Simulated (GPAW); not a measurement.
# Calculated records

```
Dielectric function and optical constants of SnS2 (Berndtite-2T)
1.0
     3.63900    0.00000    0.00000
    -1.81950    3.15147    0.00000
     0.00000    0.00000    5.86800
Sn S
1 2
Direct
  0.00000 0.00000 0.00000
  0.66667 0.33333 0.75000
  0.33333 0.66667 0.25000
# method: DFT, LDA, plane-wave PAW (GPAW data sets), scalar-relativistic, RPA, optical limit (and 2 further levels or steps)
# program: GPAW 26.7.0
# settings of one run: response mesh 12×12×12, line width 0.2 eV, local field cutoff 50 eV, cutoff 450 eV, RPA kernel
# cost: 3 runs, 6.8 min in all on 1 thread of Arm Neoverse V1, shared host (the runs of this entry)
# notes: The database entry behind the starting cell differs from later determinations by our own check (c about 0.5 % short). Excitons and phonon-assisted transitions are missing; LDA gaps are as a rule too small, which pulls the onset down and ε∞ up. Distinct maxima of Im ε, read by a parabola through the highest points, lie at 4.66 eV (13), 5.34 eV (13) and 8.84 eV (3.7) for E ∥ x. Spin-orbit coupling is left out although heavy atoms are present.
# electronic dielectric constant ε∞, mean over x, y and z (by symmetry where fewer were run) (RPA): 7.89
# main peak of Im epsilon, first axis: 4.66 eV
# centre of weight of the strongest loss peak in the window, first axis: 18.6 eV
```

[Machine, clock and banner lines and Python warnings are left out of the logs.]

[Logs are printed without paths, hosts, clocks, repeated set-up lines and the standing remarks that a program may print on its own settings, such as how far it seeks lower states.]

[Hosts, paths, dates, database ids (printed as entryN), source tags and the programs' standing remarks are cut or masked in the printed files.]
